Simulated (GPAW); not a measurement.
Entries from a set of simulations; values are calculated unless marked as measured.

### MoSe2 (P6_3/mmc): one start, several treatments of the self-energy

Symmetry: P6_3/mmc, No. 194, hexagonal system. Conventional cell: a = 3.288 Å, b = 3.288 Å, c = 12.900 Å, α = 90.00°, β = 90.00°, γ = 120.00°. Nearest to Mo lie 6 Se at 2.49 Å. Nearest to Se lie 3 Mo at 2.49 Å. Farther neighbours and most contacts between anions are not listed.

```
Mo Se
1.0
     3.28800    0.00000    0.00000
    -1.64400    2.84749    0.00000
     0.00000    0.00000   12.90000
Mo Se
2 4
Direct
  0.33333 0.66667 0.25000
  0.66667 0.33333 0.75000
  0.33333 0.66667 0.62500
  0.66667 0.33333 0.12500
  0.33333 0.66667 0.87500
  0.66667 0.33333 0.37500
```

- method: DFT, PBE, plane waves, PAW (and 3 further levels or steps)
- program: GPAW 26.7.0
- settings of one run: cutoff 450 eV, GPAW PAW setups 1.2.1 data release, 6×6×1 k-mesh, nbands 785
- cost: 6 runs, 52 min in all on 4 MPI ranks of Arm Neoverse V1, shared host (the runs of this entry)
- notes: The database entry behind the starting cell has ideal inner coordinates that were not refined. The cell and positions come from the Crystallography Open Database and are kept as given unless a step says otherwise. Limits: no spin-orbit coupling. Bands and cutoff are finite, so the gap is not at the basis limit. The miss can reach some tenths of an eV and take either sign; the mesh is an error of its own. The program warns of a poor linear fit in the extrapolation of some level, so the extrapolated values are rough. The 6×6×1 mesh is coarse for this cell, which bears on the long-range parts of exchange and screening.
- G0W0, Godby-Needs plasmon pole: 1.463 eV
- one-shot HSE06: 1.376 eV
- G0W0, extrapolated in the cutoff: 1.504 eV
- one-shot PBE0: 2.019 eV
- G0W0, full frequency, Hilbert transform: 1.408 eV
- known limits: not at the basis limit; no spin-orbit coupling; coarse k mesh

One-shot HSE06: −0.087 eV against G0W0, Godby-Needs plasmon pole. G0W0, extrapolated in the cutoff: +0.041 eV against G0W0, Godby-Needs plasmon pole, at other bands or cutoff, so not like for like.

[Paths, hosts, dates, memory and timing lines, banners, echoed tables and standing remarks are left out of the program output.]

[Logs are printed without paths, hosts, clocks, repeated set-up lines and the standing remarks that a program may print on its own settings, such as how far it seeks lower states.]

[Runs of the session that timed out or met a known fault of the program may be left out.]

[Hosts, paths, dates, database ids (printed as entryN), source tags and the programs' standing remarks are cut or masked in the printed files.]
